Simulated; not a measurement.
# CaO (Fm-3m): Sb_Ca, q = +2, part 2 of 2

Wanted: the geometry of Sb_Ca at charge +2 in CaO (Fm-3m), and the states that it brings. We take a cell of 54 host atoms with 1 Ca taken out and 1 Sb put in.

Plane-wave PAW DFT, r2SCAN; relaxation and single points of a defect supercell at fixed charge in a uniform background.

So far: The structure; Relaxation, r2SCAN.

## 3. Single point

Level of this step: plane-wave PAW DFT, r2SCAN; single point of a charged defect supercell on the structure relaxed with r2SCAN; PAW set soft_1.

Defect states can disperse in a cell of this size, so the energy is taken again at a 2×2×2 shifted mesh, on the relaxed structure. This run also reports how far each state near the gap is spread, and the spin density at the nuclei.

The sampling is now a 2×2×2 shifted mesh.

qp2_M1.point/input.yaml reads:

```yaml
crystal:
  checkpoint: "../qp2_M1.relax.run"
  host: checkpoint
total_charge: 2
basis:
  ecutwfc: 500
  xc_grid: 2
hamiltonian:
  xc: r2scan
  pseudopotentials: { kind: paw, paw: { folder: soft_1 } }
kpoints:
  mp_grid: { grid: [2, 2, 2], shift: [0.5, 0.5, 0.5] }
magnetization:
  spin_polarized: true
  initial_magnetization: 1
  spin_locking: { lock_magnetization: hard }
scf:
  occupations: { method: fermi_dirac, width: 0.01 }
  max_iter: 80
output:
  forces: true
  eigenvalues: true
  charged_corrections:
    epsilon: 3.85
    static_epsilon: 16.67
    defect_position: [0.666667, 0.666667, 0.333333]
  eigenstates: { localisation: true }
  populations: true
  efg: {}
checkpoint:
  read: "../qp2_M1.relax.run"
  write: "../qp2_M1.point.run"
  compress: false
  write_wavefunctions: false
  write_every: 100000
```

The run is started by

```console
$ dft run input.yaml --threads 4 --pin off --max-ram 15073MiB --backend cpu --events-out ev --progress --plain --runs-dir out
```

Numbers of over 12 decimals in the logs are rounded to 6 here.

Output:

```text
[...]
crystal.checkpoint: the structure is that of <dir>, a `relax` run, at its step 5: its result, under r2scan at a charge of 2 e; 54 atoms read, 0 with a starting moment; crystal.structure_sha256 for this input is
Sb: output.efg is read without spin–orbit coupling, which moves field gradients at and beside such atoms by some per cent and up to a factor of two; PAW files take it under magnetization.noncollinear and magnetization.spin_orbit
[...]
Crystal: 54 atoms, lattice volume = 744.345 Å³
Basis set: ecut = 500 eV, 18883 PW (Γ), exchange–correlation on 150×150×150 points (8 copies of the dense FFT grid, shifted against one another)
Bands: 272, of which v1, the nominal top of the filled ones, is band 218 counted from 1 (217 counted from 0)
Symmetry: 1 space group operations
[...]
k-points: 4 of 8 (time reversal used)
[...]
Stability of the state it starts from, as read at its close in the collinear treatment: not read, because the mixer in use, unlike msr1, does not test its closes by its own steps (another_mixer); its run was given moments
Starting moments: Σ|m| = 1 μB on 54 of 54 sites; this step starts from the density that it was given
[...]
SCF iter   8: F=-69331.976759 eV  HF=-69331.976759 eV  |F-HF|=5.60e-9  |Δ(HF+E_count)|=  5.82e-11  Δρ=1.06e-6 (↑1.06e-6 ↓1.00e-6)  dr2=1.94e-8  dr2_τ=3.63e-10  dr2_m=3.93e-10  M=1.000 μB ∫|m|=1.181 μB  ethr=1.84e-11  ⟨swp⟩=3.2  Hψ=5215  notcnv=0
SCF 1 converged in 8 iterations: F = -69331.976759 eV  dr2 = 1.94e-8
[...]
this state was not tested for a lower state beside it, because the mixer in use, unlike msr1, does not test its closes by its own steps (another_mixer; see scf.mixing.algorithm and scf.lower_state_search)
SCF converged after 8 iterations
Magnetization: 1.0000 μB (218.0000 up, 217.0000 down)
Absolute magnetization: 1.1420 μB (∫|ρ↑−ρ↓|, with the PAW one-centre terms)
[...]
Per-site moments (μB) at R_I (Å): [(0.00337697, 0.979381), (0.00185009, 0.982824), (-4.867015803276591e-5, 0.990989), [... 51 left out ...]
Free energy (F): -69331.976759 eV
[...]
Internal energy: -69331.976759 eV  (E = F + TS)
E sigma→0 (E₀):  -69331.976759 eV
Fermi energy:    9.769090 (↑ 10.815127, ↓ 8.783060) eV
[...]
--- Forces (eV/Å), atoms counted from 1 ---
  atom   1  Ca     0.00143803     0.00425559    -0.00644671
  atom   2  O      0.00672225    -0.00948039    -0.00461100
  [... 18 atoms left out ...]
  atom  21  Ca    -0.01748152     0.01196281     0.00181377
  [... 6 atoms left out ...]
  atom  28  O     -0.00356046    -0.00737480    -0.06936173
  [... 3 atoms left out ...]
  atom  32  O     -0.00225447    -0.06936339    -0.00668028
  [... 1 atom left out ...]
  atom  34  O      0.06131077     0.00722041     0.00734630
  [... 2 atoms left out ...]
  atom  37  Ca     0.00147917     0.01368681    -0.01766190
  [... 1 atom left out ...]
  atom  39  Ca    -0.00451885    -0.00089752    -0.00318808
  [... 4 atoms left out ...]
  atom  44  O     -0.07324052    -0.00830530    -0.00791123
  [... 1 atom left out ...]
  atom  46  O      0.01012135     0.06081900     0.00536419
  [... 3 atoms left out ...]
  atom  50  O      0.00917210     0.00999866     0.06476495
  atom  51  Sb     0.00056392    -0.00548208     0.01564506
  [... 3 atoms left out ...]
  max |Σ_I F_I| component: 2.38e-2 eV/Å
--- PAW observables at the nuclei: V_zz in 10²¹ V/m², potentials from the cell's mean, atoms counted from 1 ---
  [... 40 lines on atoms farther from the defect left out ...]
  atom  21  Ca V_zz =    +1.341942   η = 0.6247   by run symmetry: allowed
            electrostatic potential = -2216.983172 V   contact ρ = 41613.905403 e/Å³   contact ρ_s (e/Å³): all electrons -0.001245, valence -0.000638
  [... 12 lines on atoms farther from the defect left out ...]
  atom  28  O  V_zz =    +7.412893   η = 0.0012   by run symmetry: allowed
[...]
atom  32  O  V_zz =    +7.463793   η = 0.0016   by run symmetry: allowed
[...]
atom  34  O  V_zz =    +7.238277   η = 0.0010   by run symmetry: allowed
[...]
atom  37  Ca V_zz =    +1.351031   η = 0.5787   by run symmetry: allowed
[...]
atom  39  Ca V_zz =    +1.325494   η = 0.6712   by run symmetry: allowed
[...]
atom  44  O  V_zz =    +7.490368   η = 0.0012   by run symmetry: allowed
[...]
atom  46  O  V_zz =    +7.252944   η = 0.0014   by run symmetry: allowed
[...]
atom  50  O  V_zz =    +7.308510   η = 0.0011   by run symmetry: allowed
[...]
atom  51  Sb V_zz =    -0.074658   η = 0.4638   by run symmetry: allowed
[...]
--- Charged-cell corrections in eV (Makov–Payne, q = +2.000 e, ε = 3.850 of the electrons, 16.670 with the ions) ---
[...]
E_corr1          = +2.383980  (monopole, q²α_M/2εL)
  F Makov-Payne    = n/a  (the rows are of the electrons' constant alone; dft place-levels tells what screens the charge)
[...]
--- Band table (eV; the first three rows and the last of 8) ---
[...]
[... further k-points left out ...]
--- Löwdin populations: 54 sites ---
  site symbol       q [e]    m [muB]
     0     Ca      8.3281     0.0033
     1      O      7.3596     0.0020
  [... 18 atoms left out ...]
    20     Ca      8.3304     0.0016
  [... 6 atoms left out ...]
    27      O      7.1696     0.1049
  [... 3 atoms left out ...]
    31      O      7.1687     0.1031
  [... 1 atom left out ...]
    33      O      7.1751     0.1116
  [... 2 atoms left out ...]
    36     Ca      8.3304     0.0016
  [... 1 atom left out ...]
    38     Ca      8.3306     0.0015
  [... 4 atoms left out ...]
    43      O      7.1678     0.1021
  [... 1 atom left out ...]
    45      O      7.1744     0.1106
  [... 3 atoms left out ...]
    49      O      7.1732     0.1091
    50     Sb     13.3741     0.2619
  [... 3 atoms left out ...]
  spilling = 0.017098 (of n_electrons = 435.000000)
```

It took 4 min on 4 threads of Arm Neoverse V1, shared host; peak memory 5.3 GiB; 15 min of CPU time.

Under r2SCAN at a 2×2×2 shifted mesh the largest force component on this structure is 0.07 eV/Å.

From eigenstates.tsv, first k-point; energies on the run's zero. The participation number counts the atoms that a state is spread over, of 54; bands count from 0.

```csv
spin,band,energy (eV),occupation,participation,largest share on,share
down,211,7.295,1.00,17.7,O26,0.11
down,212,7.295,1.00,17.7,O26,0.11
down,213,7.303,1.00,17.7,O20,0.08
down,214,7.404,1.00,21.5,O52,0.07
down,215,7.542,1.00,22.2,O52,0.06
down,216,7.542,1.00,22.2,O52,0.06
down,217,10.017,0.00,8.5,Sb51,0.25
down,218,12.355,0.00,43.4,Ca29,0.04
down,219,12.356,0.00,43.4,Ca7,0.04
down,220,12.396,0.00,43.7,Ca7,0.04
down,221,12.800,0.00,43.6,Ca7,0.03
up,212,7.291,1.00,17.5,O26,0.11
up,213,7.298,1.00,17.4,O20,0.09
up,214,7.398,1.00,21.1,O52,0.07
up,215,7.535,1.00,21.7,O52,0.07
up,216,7.535,1.00,21.7,O52,0.07
up,217,9.438,1.00,8.1,Sb51,0.25
up,218,12.350,0.00,43.3,Ca29,0.04
up,219,12.350,0.00,43.3,Ca7,0.04
up,220,12.388,0.00,43.7,Ca7,0.04
up,221,12.792,0.00,43.8,Ca7,0.03
up,222,12.837,0.00,42.3,Ca7,0.04
```

Under r2SCAN at the first k-point of a 2×2×2 shifted mesh, the highest filled state is spin up, spread over 8 of 54 atoms, and the lowest empty one, 0.58 eV above it, is spin down, spread over 9 of 54 atoms.

Löwdin populations of the atoms near the centre, and their excess over far atoms of the same element, which can also hold differences between inequivalent host sites (the log counts sites from 0):

```csv
atom,distance from the centre (Å),electrons,excess
Sb51,0.01,13.374,-
O32,2.20,7.169,-0.190
O44,2.20,7.168,-0.191
O28,2.21,7.170,-0.190
O50,2.22,7.173,-0.186
O34,2.23,7.175,-0.184
O46,2.23,7.174,-0.185
Ca39,3.42,8.331,-0.001
```

The largest moments in the atoms' spheres: Sb51 0.16, O34 0.11, O46 0.10, O50 0.10, O28 0.10, O32 0.10 μB.

Contact couplings A = (2/3) μ0 ge μB gN μN ρs / (2S h), for each element's most abundant magnetic isotope:

```csv
atom,isotope,distance from the centre (Å),contact spin density (e/Å³),A (MHz)
Sb51,121Sb,0.01,95.2,15186.2
O34,17O,2.23,0.808,-72.6
O46,17O,2.23,0.802,-72.0
O50,17O,2.22,0.791,-71.1
O28,17O,2.21,0.767,-68.9
O32,17O,2.20,0.754,-67.7
O44,17O,2.20,0.748,-67.2
Ca23,43Ca,4.82,0.0936,-4.2
Ca11,43Ca,4.82,0.0930,-4.2
Ca1,43Ca,4.82,0.0907,-4.0
```

From the caveats of place-levels on the r2SCAN run of this state at a 2×2×2 shifted mesh, each cut to its opening words:

- charge +2 (1 μB): it parts from the run at its places by a charge that spreads by about 2.3 Å along one vector (1.4 Å or more is wide), by its potential at epsilon 3.85, taken [...]
- charge +2 (1 μB): its alignment with the host at atomic sites is doubtful: the cell is too small to show whether the defect's potential has decayed: take a larger one
- charge +2 (1 μB): flagged: stability check not made

## 4. Summary of results

```
charge                                                                 : +2
total moment                                                           : 1.00 μB, locked in the input
energy gained in the first finished relaxation of this state as set up : 1.85 eV, from the randomly displaced start
largest displacement from the ideal sites                              : 0.20 Å
neighbours of Sb51                                                     : O 2.19, O 2.20, O 2.20, O 2.22, O 2.23, O 2.23 Å
correction by place-levels, image charge and alignment (r2SCAN)        : 0.93 eV
move of Sb51 off its site                                              : 0.01 Å
highest filled state at the first k-point                              : spin up, spread over 8 of 54 atoms
lowest empty state at the first k-point                                : 0.58 eV above it, spin down, spread over 9 of 54 atoms
largest moment in an atom's sphere                                     : 0.16 μB on Sb51
largest contact hyperfine coupling                                     : 15186 MHz (121Sb, Sb51)
```

What this shows: At charge +2 the cell relaxes by 1.85 eV from its start (a figure that depends in part on that start) in its first finished relaxation; after the last one (r2SCAN) atoms stand up to 0.20 Å from the ideal sites; at the first k-point the highest filled state is spread over 8 of 54 atoms and the lowest empty one lies 0.58 eV above it. place-levels (r2SCAN) holds charge +2 at 1 μB, and puts (+2/+1) at 1.27 eV above the valence top, with a gap of 4.20 eV. The energy fell by 1.851 eV from the randomly displaced start; against the sites as typed, O44 ends farthest off, by 0.20 Å, once the mean shift is taken out. Against a neutral run at the same places, place-levels reads the difference in charge as wide (2.26 Å where it is widest against the cell, wide from 1.44 Å); the carrier so read can be that of either run. What this leaves open: r2SCAN makes the gap too small and tends to spread out bound carriers; spin–orbit coupling, which can matter with heavy atoms, is left out.

[Logs are printed without paths, hosts, clocks, repeated set-up lines and the standing remarks that a program may print on its own settings, such as how far it seeks lower states.]

[Hosts, paths, dates, database ids (printed as entryN), source tags and the programs' standing remarks are cut or masked in the printed files.]

[A defect's name tells the site on which it was built; relaxed atoms can leave that site.]

[For some hosts the program warned that the k-mesh of the response run may be too coarse for force constants and the static dielectric constant; such warnings are not shown here.]
